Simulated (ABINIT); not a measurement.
HgS (P3_221), treated twice.

```xyz
6
Lattice="4.4307 0.0000 0.0000 -2.2154 3.8371 0.0000 0.0000 0.0000 9.7456" Properties=species:S:1:pos:R:3 pbc="T T T"
Hg    1.0702    0.0000    6.4971
Hg    1.6802    2.9103    0.0000
Hg   -0.5351    0.9269    3.2485
S     2.4080    0.0000    1.6243
S     1.0113    1.7517    4.8728
S    -1.2040    2.0854    8.1213
```

The cell and positions are those that the Materials Project relaxed with its own functionals (PBE, PBE+U or r2SCAN), kept fixed. Spin-orbit coupling is left out unless a run names it.

The first (ABINIT, G0W0 on PBE, norm-conserving files, 3×3×2 mesh, 157 bands, screening to 103.4 eV, Godby-Needs plasmon pole) moved the gap on the mesh from 1.68 eV to 2.73 eV.

What gap does the second give (ABINIT, evGW on PBE, norm-conserving files, 3×3×2 mesh, 157 bands, screening to 103.4 eV, Godby-Needs plasmon pole, carried to self-consistency)?

3.08 eV, that is +0.35 eV from the first. Updating W too weakens the screening and widens the gap further.

The 3×3×2 mesh is coarse for this cell, which bears on the long-range parts of exchange and screening.

In the updated screening the q = 0 part is built from Kohn-Sham bands under a rigid shift, the other q from the quasiparticle levels.

Measured cost of this study's runs, whether or not they are used above (ABINIT, PBE, HgS, 6 atoms, k-mesh 3×3×2, cutoff 29 Ha), all on 4 MPI ranks of Arm Neoverse V1, shared host:

| run | bands | screening cutoff | frequencies | runs | wall time |
| --- | --- | --- | --- | --- | --- |
| SCF | – | – | – | 1 | 50 s |
| states at fixed density | 171 | – | – | 1 | 2.3 min |
| screening | 157 | 3.8 Ha | plasmon pole | 1 | 2.5 min |
| G0W0 self-energy | 157 | 3.8 Ha | plasmon pole | 1 | 22 s |
| screening, one cycle | 157 | 3.8 Ha | plasmon pole | 6 | 72 to 82 s each |
| evGW self-energy, one cycle | 157 | 3.8 Ha | plasmon pole | 3 | 10 min each |

Each time is that of one step. Some steps read the files of earlier runs, which need not all be listed here.

[Paths, hosts, dates, memory and timing lines, banners, echoed tables and standing remarks are left out of the program output.]

[Logs are printed without paths, hosts, clocks, repeated set-up lines and the standing remarks that a program may print on its own settings, such as how far it seeks lower states.]

[Runs of the session that timed out or met a known fault of the program may be left out.]

[Hosts, paths, dates, database ids (printed as entryN), source tags and the programs' standing remarks are cut or masked in the printed files.]

[G0W0 gaps are taken among the corrected bands and points alone; a level outside them can change the order at an edge.]

[Where the unnamed code stands beside ABINIT at settings called matched, ABINIT's density can come from a denser mesh and the files from another edition; pairs whose starting gaps differed by over 0.03 eV were left out, so agreement reads better than it is.]
